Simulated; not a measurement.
## SnP (Fm-3m): phonon inputs changed

Aim: a phonon run on SnP (Fm-3m) at the usual settings, then tests of other inputs against it.

Calculated with an electronic-structure code; DFT PBEsol+D3(BJ), scalar-relativistic, plane waves, PAW.

## Step 1: Set-up

Symmetry: Fm-3m, No. 225, cubic system. The conventional cell has a = 5.449 Å, b = 5.449 Å, c = 5.449 Å, α = 90.00°, β = 90.00°, γ = 90.00°. Sn has 6 P at 2.72 Å nearest. P has 6 Sn at 2.72 Å nearest. Farther neighbours are not listed.

Coordinates:

```cif
data_structure
_symmetry_space_group_name_H-M 'P 1'
_symmetry_Int_Tables_number 1
_cell_length_a 3.8529
_cell_length_b 3.8529
_cell_length_c 3.8529
_cell_angle_alpha 60.000
_cell_angle_beta 60.000
_cell_angle_gamma 60.000
_cell_volume 40.44
loop_
_atom_site_label
_atom_site_type_symbol
_atom_site_fract_x
_atom_site_fract_y
_atom_site_fract_z
_atom_site_occupancy
Sn1 Sn 0.50000 0.50000 0.50000 1
P2 P 0.00000 0.00000 0.00000 1
```

## Step 2: Modes at Γ

The cell comes from relaxations at this level that are not shown. The zone centre comes first: it holds the modes that light can see, as far as symmetry allows. No field response is asked, since the mesh shows no gap.

File input.yaml:

```yaml
crystal:
  lattice:
    - [0.0, 2.724397668, 2.724397668]
    - [2.724397668, 0.0, 2.724397668]
    - [2.724397668, 2.724397668, 0.0]
  atoms:
    - { symbol: Sn, position: [0.5, 0.5, 0.5] }
    - { symbol: P, position: [0.0, 0.0, 0.0] }
kpoints:
  mp_grid: { grid: [12, 12, 12] }
hamiltonian:
  xc: pbesol
  dispersion: d3bj
scf:
  occupations: { method: methfessel_paxton, width: 0.15 }
output:
  eigenvalues: true
phonons:
  method: dfpt
```

Run with:

```bash
> dft run input.yaml --threads 4 --pin off --max-ram 7168MiB --backend cpu --events-out ev --progress --plain --runs-dir out
```

Numbers of over 12 decimals in the logs are rounded to 6 here.

The log of the run:

```text
Engine: dft, aarch64-unknown-linux-gnu
Pseudopotentials: kind: paw
Pseudopotential: Sn, paw, valence charge 14, recommended cutoff 420 eV (normal), Sn.paw
Pseudopotential: P, paw, valence charge 5, recommended cutoff 420 eV (normal), P.paw
Functional definition: PBEsol
  exchange = pbesol_x
  correlation = pbesol_c
Crystal: 2 atoms, lattice volume = 40.443 Å³
Basis set: ecut = 420 eV, 749 PW (Γ), exchange–correlation on 54×54×54 points (8 copies of the dense FFT grid, shifted against one another)
Bands: 14, of which v1, the nominal top of the filled ones, is band 10 counted from 1 (9 counted from 0)
Symmetry: 48 space group operations
k-points: 163 of 1728 (irreducible under 8 space group operations, time reversal used)
Non-local potential: Sn, projectors of the file, l = 0: 2, l = 1: 2, l = 2: 2, l = 3: 2
Non-local potential: P, projectors of the file, l = 0: 2, l = 1: 2, l = 2: 2
PAW form: soft (Blöchl's): semilocal exchange-correlation on the pseudo side does not see the compensation charge
PAW frozen core: Sn, regenerated for the run's functional, and the local potential with it (the file was generated under x = pbe(κ = 0.804, μ = 0.219515), c = pbe(β = 0.066725))
PAW frozen core: P, regenerated for the run's functional, and the local potential with it (the file was generated under x = pbe(κ = 0.804, μ = 0.219515), c = pbe(β = 0.066725))
PAW one-centre angular grid: Sn, 590 points (default); XC on 64 Gauss nodes
PAW one-centre angular grid: P, 110 points (default); XC on 64 Gauss nodes
Initial density: superposition of atomic densities (neutral atoms: chi_scale 0, normalization atom), corrected by the library's trained network
Initial wavefunctions: pseudopotential atomic-orbital guess
Functional: x = pbesol(κ = 0.804, μ = 0.123457), c = pbesol(β = 0.046)
SCF iter   1: F=—  HF=-6690.741456 eV  |F-HF|=—  |Δ(HF+E_count)|=         —  Δρ=4.41e-3  dr2=1.20e-2  ethr=1.77e-3  ⟨swp⟩=5.6  Hψ=13517  notcnv=0
preconditioner: auto → none  [insulator: Δε(μ)=0.141 eV  Ē_g=18.612 eV  σ=0.150 eV  W_gap=0.70  n_scr=14 (ndim 8)  ℏωp=25.5 eV  f_vac=0.000  D(μ)=0.28/eV (n_scr^D=0)  ε∞_Penn≈2.9]
SCF iter   2: F=—  HF=-6690.736695 eV  |F-HF|=—  |Δ(HF+E_count)|=   4.76e-3  S|Δr|=    0.00e0  Δρ=1.38e-3  dr2=5.73e-4  ethr=6.32e-5  ⟨swp⟩=2.0  Hψ=4001  notcnv=0
SCF iter   3: F=—  HF=-6690.736485 eV  |F-HF|=—  |Δ(HF+E_count)|=   2.10e-4  S|Δr|=    0.00e0  Δρ=4.34e-4  dr2=6.55e-5  ethr=3.02e-6  ⟨swp⟩=2.0  Hψ=3815  notcnv=0
SCF iter   4: F=—  HF=-6690.736490 eV  |F-HF|=—  |Δ(HF+E_count)|=   4.97e-6  S|Δr|=    0.00e0  Δρ=1.58e-4  dr2=5.53e-6  ethr=3.45e-7  ⟨swp⟩=2.0  Hψ=2589  notcnv=0
SCF iter   5: F=—  HF=-6690.736491 eV  |F-HF|=—  |Δ(HF+E_count)|=   1.32e-6  S|Δr|=    0.00e0  Δρ=2.29e-5  dr2=1.68e-7  ethr=2.91e-8  ⟨swp⟩=3.0  Hψ=3922  notcnv=0
SCF iter   6: F=—  HF=-6690.736491 eV  |F-HF|=—  |Δ(HF+E_count)|=   2.03e-7  S|Δr|=    0.00e0  Δρ=3.27e-6  dr2=3.04e-9  ethr=8.84e-10  ⟨swp⟩=2.0  Hψ=3874  notcnv=0
SCF iter   7: F=-6690.736491 eV  HF=-6690.736491 eV  |F-HF|=0.00e0  |Δ(HF+E_count)|=   1.67e-9  S|Δr|=    0.00e0  Δρ=1.32e-7  dr2=3.25e-12  ethr=1.00e-12  ⟨swp⟩=9.4  Hψ=16790  notcnv=0
SCF 1 converged in 7 iterations: F = -6690.736491 eV  dr2 = 3.25e-12
  greatest PAW one-centre occupation: 0.992 electrons in one spin orbital (limit 2), on the Sn atom at site 0 (counted from 0), in its partial waves of l = 2
DFPT response loops at Γ: preconditioner auto → Kerker (q_TF=auto, 2.406 Å⁻¹) (partly filled bands, converged f_vac=0.000); β = 1.00, the filter's whole step (`scf.mixing.beta` (0.50) is not read by the response loops under this deck's `scf.mixing.preconditioner`; to damp them name `kerker` or `kerker_dos`, under which they read `scf.mixing.beta`, and type it under 1.00, their step now; both keys bind the ground state too); Broyden in place of MSR1
SCF converged after 7 iterations
Stability not checked: this state was not tested for a lower state beside it, because cold or Methfessel-Paxton smearing, or corrected tetrahedra, fill the levels in a way that the test cannot read (fill_not_monotonic; see scf.lower_state_search)
Free energy (F): -6690.736491 eV
Harris-Foulkes:  -6690.736491 eV  (|F-HF|=0.00e0)
Internal energy: -6690.737211 eV  (E = F + TS)
E sigma→0 (E₀):  -6690.736671 eV
Entropy (-TS):   0.000720 eV (0.360 meV/atom)
Fermi energy:    11.193884 eV
--- Per-component energies (eV) ---
  E_band       = -54.815739
  E_kinetic    = 258.697892
  E_local      = -907.587412  (includes V_loc(G=0)·N_el)
  E_nonlocal   = 4.085962
  E_hartree    = 556.245947
  E_xc         = -441.063564
  E_vxc        = -158.777070  (∫ρ·V_xc dr)
  E_paw        = -4620.192777  (= ΣΔE_a)
  E_vpaw       = -363.726989  (= ΣTr[D̂ρ^β])
  E_aug_tail   = 0.000002  (compensation charges beyond the density's cutoff)
  E_ewald      = -1540.464655
  E_disp       = -0.789542  (pairwise vdW)
  E_core_change = 0.330936  (= ΣΔE_core)
  E_smearing   = 0.000720  (= −TS)
  E_closure    = 0.000000  (closes the sum)
  Σ components = -6690.736491   (vs F -6690.736491, Δ=0.00e0)
--- Band table (eV; the first three rows and the last of 163) ---
  k-point 0: bands = [... 6 lower, 9.7257, 9.7257, 9.7257, 9.7864, 16.7419, 16.7419, 16.7419, 17.3723]
  k-point 1: bands = [... 6 lower, 8.3264, 9.7320, 9.7320, 10.9930, 16.1389, 16.3951, 16.3951, 17.1231]
  k-point 2: bands = [... 6 lower, 6.8162, 9.7618, 9.7618, 11.8766, 15.2540, 15.2540, 15.4029, 17.5199]
  k-point 162: bands = [... 6 lower, 3.7857, 5.6376, 5.6376, 12.0294, 13.6422, 16.7134, 16.7134, 20.8001]
--- Phonons (Γ-DFPT): 2 representative perturbations + reference, on 163 of 1728 k-points (Σ response iterations 5) ---
  k mesh reduced under 8 symmetry operations, with k and −k counted as one. Each operation leaves every solved perturbation unchanged. A smaller set is not used because it would not reduce the number of displacements times k-points to solve
  ASR residual: 8.394e-5 → 0.000e0 eV/Å²; symmetrization residual: 2.630e-6 eV/Å²
  pairwise dispersion correction: d3bj (s6 = 1.0, s8 = 2.9491, a1 = 0.4466, a2_bohr = 6.1742), with the weights of each atom's references fixed at the reference crystal's, and the forces and stress that the weights' published response gives there kept as a pressure on the atom's counted neighbours (hamiltonian.dispersion)
  ASR residual per site (eV/Å²): 5.26e-6 8.39e-5
  Γ frequencies (cm⁻¹): 0.00 0.00 0.00 158.80 158.80 158.80
  non-analytic LO–TO correction: not included (Born effective charges unavailable; polar crystals: no LO–TO splitting at Γ)
```

Wall time 26 s (4 threads of Arm Neoverse N1, shared host); peak memory 0.58 GiB.

This step gave:

```
volume per atom                                         : 20.22 Å³
gap on the k-mesh                                       : 0 eV
sum-rule residual before enforcement                    : 8.39e-5 eV/Å²
point group                                             : m-3m
highest optical mode at the zone centre (no LO-TO term) : 158.8 cm⁻¹
lowest optical zone-centre mode                         : 158.8 cm⁻¹
```

Patterns of degenerate modes are one choice out of their space. The modes at Γ (shares of kinetic energy by element, %):

```tsv
mode	frequency (cm⁻¹)	symmetry	Sn %	P %
1	0.0	acoustic	79	21
2	0.0	acoustic	79	21
3	0.0	acoustic	79	21
4	158.8	T1u	21	79
5	158.8	T1u	21	79
6	158.8	T1u	21	79
```

Displacements in mode 5 (158.8 cm⁻¹), the largest set to 1:
```
Sn1  0.00  0.00 -0.26
P2   0.00  0.00  1.00
```

Before it was imposed, the acoustic sum rule was missed by 8.4e-5 eV/Å². Small misses are needed for a sound result but don't prove that mesh and cutoff are converged. The lowest optical mode is real, 159 cm⁻¹.

## Step 3: Phonons on a q mesh

Stability and thermal properties need the whole zone. Linear response on a 4×4×4 q mesh gives force constants as far as a supercell of that size would.

input.yaml: that of step 2 with these lines changed.

```diff
@@ -19 +19,8 @@
   method: dfpt
+  qmesh: [4, 4, 4]
+  temperatures: { t_max: 1000, t_step: 50 }
+  qpath:
+    path:
+      - [[0.0, 0.0, 0.0], [0.5, 0.0, 0.5], [0.625, 0.25, 0.625]]
+      - [[0.375, 0.375, 0.75], [0.0, 0.0, 0.0], [0.5, 0.5, 0.5], [0.5, 0.25, 0.75], [0.5, 0.0, 0.5]]
+    npoints: 10
```

The log of the run:

```text
[...]
Crystal: 2 atoms, lattice volume = 40.443 Å³
Basis set: ecut = 420 eV, 749 PW (Γ), exchange–correlation on 54×54×54 points (8 copies of the dense FFT grid, shifted against one another)
Bands: 14, of which v1, the nominal top of the filled ones, is band 10 counted from 1 (9 counted from 0)
Symmetry: 48 space group operations
k-points: 72 of 1728
[...]
SCF iter   1: F=—  HF=-6690.741470 eV  |F-HF|=—  |Δ(HF+E_count)|=         —  Δρ=4.40e-3  dr2=1.20e-2  ethr=1.77e-3  ⟨swp⟩=5.6  Hψ=5968  notcnv=0
[...]
SCF iter   7: F=-6690.736491 eV  HF=-6690.736491 eV  |F-HF|=2.73e-12  |Δ(HF+E_count)|=   1.77e-9  S|Δr|=    0.00e0  Δρ=1.32e-7  dr2=3.24e-12  ethr=1.00e-12  ⟨swp⟩=9.5  Hψ=7436  notcnv=0
SCF 1 converged in 7 iterations: F = -6690.736491 eV  dr2 = 3.24e-12
  Residual-converged pass: ⟨swp⟩=1.1  Hψ=1303  notcnv=0  max |occ|·‖R‖ = 7.1e-9 eV (tolerance 1.0e-8 eV)  dr2=3.24e-12  dr2_onsite=3.52e-13  max |Δocc| = 1.7e-11
[...]
phonons: the bands overlap, so this run is a metal and interpolates without the dipole-dipole term. If the crystal is really an insulator or semiconductor, its LO-TO splitting is missing
NSCF: frozen V_eff on 72 k-points
[...]
DFPT response loops at q = (0, 0, 0) (fractional): preconditioner auto → Kerker (q_TF=auto, 2.406 Å⁻¹) (partly filled bands, converged f_vac=0.000); β = 1.00, the filter's whole step (`scf.mixing.beta` (0.50) is not read by the response loops under this deck's `scf.mixing.preconditioner`; to damp them name `kerker` or `kerker_dos`, under which they read `scf.mixing.beta`, and type it under 1.00, their step now; both keys bind the ground state too); Broyden in place of MSR1
[...]
SCF converged after 7 iterations
[...]
Free energy (F): -6690.736491 eV
[...]
Internal energy: -6690.737211 eV  (E = F + TS)
E sigma→0 (E₀):  -6690.736671 eV
Entropy (-TS):   0.000720 eV (0.360 meV/atom)
Fermi energy:    11.193884 eV
[...]
--- Band table (eV; the first three rows and the last of 72) ---
  k-point 0: bands = [... 6 lower, 9.7257, 9.7257, 9.7257, 9.7864, 16.7419, 16.7419, 16.7419, 17.3723]
  k-point 1: bands = [... 6 lower, 8.3264, 9.7320, 9.7320, 10.9930, 16.1389, 16.3951, 16.3951, 17.1231]
  k-point 2: bands = [... 6 lower, 6.8162, 9.7618, 9.7618, 11.8766, 15.2540, 15.2540, 15.4029, 17.5199]
  k-point 71: bands = [... 6 lower, 3.7857, 5.6376, 5.6376, 12.0294, 13.6422, 16.7134, 16.7134, 20.8001]
--- Phonons (Γ-DFPT): 2 representative perturbations + reference (Σ response iterations 5) ---
  ASR residual: 8.320e-5 → 0.000e0 eV/Å²; symmetrization residual: 2.196e-6 eV/Å²
[...]
ASR residual per site (eV/Å²): 6.41e-6 8.32e-5
  Γ frequencies (cm⁻¹): 0.00 0.00 0.00 158.80 158.80 158.80
--- Phonons (arbitrary-q DFPT): 8 irreducible q on the 4×4×4 mesh ---
  q = [0.0000, 0.0000, 0.0000] (star 1, of the zone-centre solve; hermiticity 1.93e-6, symmetrization 8.51e-12): -0.00 0.00 0.00 158.80 158.80 158.80
  q = [0.0000, 0.0000, 0.2500] (star 8, 2 solved perturbations on 936 of 1728 k-point pairs; hermiticity 6.68e-7, symmetrization 8.71e-13): 81.37 81.37 117.82 200.10 201.26 201.26
[...]
q = [0.0000, 0.2500, 0.2500] (star 6, 4 solved perturbations in 1608 linear systems a pass and spin channel, the states on 510 of 1728 k-point pairs; hermiticity 4.62e-7, symmetrization 4.41e-13): 54.39 54.39 131.64 206.83 206.83 260.07
[...]
sum rule: each row above includes the acoustic sum rule's correction from the zone centre's row sums; it moved no ω² by more than (0.85 cm⁻¹)²
  mesh force constants: q→R imaginary residual 4.30e-18; ASR residual 8.320e-5 → 0.000e0 eV/Å²; symmetrization residual 2.665e-15 eV/Å²
  interpolated dispersion: 62 rows × 6 modes
  density of states and harmonic sums: on the 20×20×20 q-mesh, interpolated from the force constants of a 4×4×4 supercell (no non-analytic term)
  largest difference from the sums on the solved wave vectors: F 1.27e-2 eV, S 1.67e-5 and C_V 4.03e-6 eV/K
  zero-point energy: 0.062798 eV/cell   skipped modes (ω ≤ 0): 3   left out of the sums: 6.25e-5 of the cell's modes: C_V's classical limit lies that fraction below 3 k_B per atom; for a crystal, a wire or a layer, F and S can be off by more, and a phonons.interpolated_qmesh denser along its periods is the remedy for the sampling
```

Wall time 6.5 min (4 threads); peak memory 2.4 GiB.

This step gave:

```
sum-rule residual before enforcement                    : 8.32e-5 eV/Å²
lowest frequency on the path                            : 0 cm⁻¹
highest frequency on the path or at a solved wavevector : 278.4 cm⁻¹
mean frequency                                          : 168.8 cm⁻¹
Debye temperature (second moment)                       : 340 K
logarithmic mean frequency                              : 151.5 cm⁻¹
lowest mode on the q mesh (acoustic modes at Γ apart)   : 54.39 cm⁻¹
zero-point energy per atom                              : 31.4 meV
heat capacity at 300 K                                  : 23.42 J/(mol atoms K)
vibrational entropy at 300 K                            : 33.70 J/(mol atoms K)
```

Frequencies (cm⁻¹) solved at each irreducible wavevector; negative means imaginary. Frequencies by wavevector, by row:

```tsv
q in reciprocal lattice units	star	mode 1	mode 2	mode 3	mode 4	mode 5	mode 6
0 0 0	1	0	0	0	158.8	158.8	158.8
0 0 0.25	8	81.4	81.4	117.8	200.1	201.3	201.3
0 0 -0.5	4	118.9	118.9	175.3	240.3	240.3	263.4
0 0.25 0.25	6	54.4	54.4	131.6	206.8	206.8	260.1
0 0.25 -0.5	24	92.8	99.8	128.5	234.7	235.9	256.1
0 0.25 -0.25	12	75.4	115	151.7	238.5	247.5	255.1
0 -0.5 -0.5	3	62.9	62.9	91.1	216.3	216.3	278.4
0.25 -0.5 -0.25	6	82.7	82.7	126.5	235.1	250.7	250.7
```

Symmetry leaves 8 wavevectors to solve. The lowest mode among them, the acoustic zeros apart, lies at q = (0, 0.25, 0.25) and is real, 54.4 cm⁻¹.

## Step 4: Test: finite displacements in the unit cell alone

The change under test: finite displacements in the unit cell alone. Against the base run the input also has a cap on SCF iterations.

input.yaml, the sections that differ from step 3:

```yaml
scf:
  occupations: { method: methfessel_paxton, width: 0.15 }
  max_iter: 80
phonons:
  method: fd
# crystal, kpoints, hamiltonian, output: as in step 3
```

The log of the run:

```text
Error: invalid value for `phonons.supercell`: required by the finite-displacement method on a deck with neither qmesh nor qpoints — the diagonal repeat sets the real-space truncation of the force constants; set supercell: [n1, n2, n3], or qmesh: [n1, n2, n3] to solve the wavevectors of that mesh each in its own smallest supercell, or method: dfpt for the supercell-free response
```

It took 0.03 s on 4 threads; peak memory 0.03 GiB.

The program refused the input before any cycle.

The program's message: “Error: invalid value for `phonons.supercell`: required by the finite-displacement method on a deck with neither qmesh nor qpoints — the diagonal repeat sets the real-space truncation of the force cons …”

The fault put into the input: finite displacements without a supercell.

## Step 5: Test: Methfessel-Paxton smearing 0.05 eV

The change under test: Methfessel-Paxton smearing 0.05 eV. Smearing changes how the states near the Fermi level or the gap screen a displacement. Against the base run the input also has a 2×2×2 q mesh.

input.yaml, the sections that differ from step 4:

```yaml
scf:
  occupations: { method: methfessel_paxton, width: 0.05 }
phonons:
  method: dfpt
  qmesh: [2, 2, 2]
  temperatures: { t_max: 1000, t_step: 50 }
  qpath:
    path:
      - [[0.0, 0.0, 0.0], [0.5, 0.0, 0.5], [0.625, 0.25, 0.625]]
      - [[0.375, 0.375, 0.75], [0.0, 0.0, 0.0], [0.5, 0.5, 0.5], [0.5, 0.25, 0.75], [0.5, 0.0, 0.5]]
    npoints: 10
# crystal, kpoints, hamiltonian, output: as in step 4
```

The log of the run:

```text
[...]
Crystal: 2 atoms, lattice volume = 40.443 Å³
Basis set: ecut = 420 eV, 749 PW (Γ), exchange–correlation on 54×54×54 points (8 copies of the dense FFT grid, shifted against one another)
Bands: 14, of which v1, the nominal top of the filled ones, is band 10 counted from 1 (9 counted from 0)
Symmetry: 48 space group operations
k-points: 72 of 1728
[...]
SCF iter   1: F=—  HF=-6690.741521 eV  |F-HF|=—  |Δ(HF+E_count)|=         —  Δρ=4.37e-3  dr2=1.18e-2  ethr=1.77e-3  ⟨swp⟩=6.2  Hψ=6292  notcnv=0
[...]
SCF iter   7: F=-6690.736611 eV  HF=-6690.736611 eV  |F-HF|=9.09e-13  |Δ(HF+E_count)|=   1.78e-9  S|Δr|=    0.00e0  Δρ=1.31e-7  dr2=3.30e-12  ethr=1.00e-12  ⟨swp⟩=9.2  Hψ=6901  notcnv=0
SCF 1 converged in 7 iterations: F = -6690.736611 eV  dr2 = 3.30e-12
[...]
SCF converged after 7 iterations
[...]
Free energy (F): -6690.736611 eV
[...]
Internal energy: -6690.736469 eV  (E = F + TS)
E sigma→0 (E₀):  -6690.736576 eV
Entropy (-TS):   -0.000142 eV (-0.071 meV/atom)
Fermi energy:    11.151246 eV
[...]
--- Band table (eV; the first three rows and the last of 72) ---
  k-point 0: bands = [... 6 lower, 9.7262, 9.7262, 9.7262, 9.7867, 16.7420, 16.7420, 16.7420, 17.3722]
  k-point 1: bands = [... 6 lower, 8.3268, 9.7325, 9.7325, 10.9934, 16.1390, 16.3952, 16.3952, 17.1232]
  k-point 2: bands = [... 6 lower, 6.8165, 9.7623, 9.7623, 11.8769, 15.2540, 15.2540, 15.4030, 17.5199]
  k-point 71: bands = [... 6 lower, 3.7855, 5.6378, 5.6378, 12.0299, 13.6422, 16.7137, 16.7137, 20.8003]
[...]
ASR residual: 8.293e-5 → 0.000e0 eV/Å²; symmetrization residual: 2.601e-6 eV/Å²
[...]
ASR residual per site (eV/Å²): 1.77e-5 8.29e-5
  Γ frequencies (cm⁻¹): 0.00 0.00 0.00 158.41 158.41 158.41
--- Phonons (arbitrary-q DFPT): 3 irreducible q on the 2×2×2 mesh ---
[...]
interpolated dispersion: 62 rows × 6 modes
[...]
```

The job ended after 53 s (4 threads; peak memory 0.91 GiB).

Numbers from this step:

```
sum-rule residual before enforcement                    : 8.29e-5 eV/Å²
highest frequency on the path or at a solved wavevector : 277.6 cm⁻¹
mean frequency                                          : 170.4 cm⁻¹
logarithmic mean frequency                              : 155.9 cm⁻¹
highest optical mode at the zone centre (no LO-TO term) : 158.4 cm⁻¹
lowest optical zone-centre mode                         : 158.4 cm⁻¹
lowest mode on the q mesh (acoustic modes at Γ apart)   : 62.88 cm⁻¹
zero-point energy per atom                              : 31.69 meV
vibrational entropy at 300 K                            : 32.98 J/(mol atoms K)
```

Frequencies (cm⁻¹) solved at each irreducible wavevector; negative means imaginary. Frequencies by wavevector, by row:

```tsv
q in reciprocal lattice units	star	mode 1	mode 2	mode 3	mode 4	mode 5	mode 6
0 0 0	1	0	0	0	158.4	158.4	158.4
0 0 -0.5	4	118.9	118.9	175.2	240.4	240.4	263.1
0 -0.5 -0.5	3	62.9	62.9	91	216.9	216.9	277.6
```

Patterns of degenerate modes are one choice out of their space. Modes at Γ, with each element's share of the kinetic energy:

```tsv
mode	frequency (cm⁻¹)	symmetry	Sn %	P %
1	0.0	acoustic	79	21
2	0.0	acoustic	79	21
3	0.0	acoustic	79	21
4	158.4	T1u	21	79
5	158.4	T1u	21	79
6	158.4	T1u	21	79
```

With Methfessel-Paxton smearing 0.05 eV the modes at Γ move by up to 0.4 cm⁻¹.

(Part 1 of 2 ends here.)

[Logs are printed without paths, hosts, clocks, repeated set-up lines and the standing remarks that a program may print on its own settings, such as how far it seeks lower states.]

[Hosts, paths, dates, database ids (printed as entryN), source tags and the programs' standing remarks are cut or masked in the printed files.]
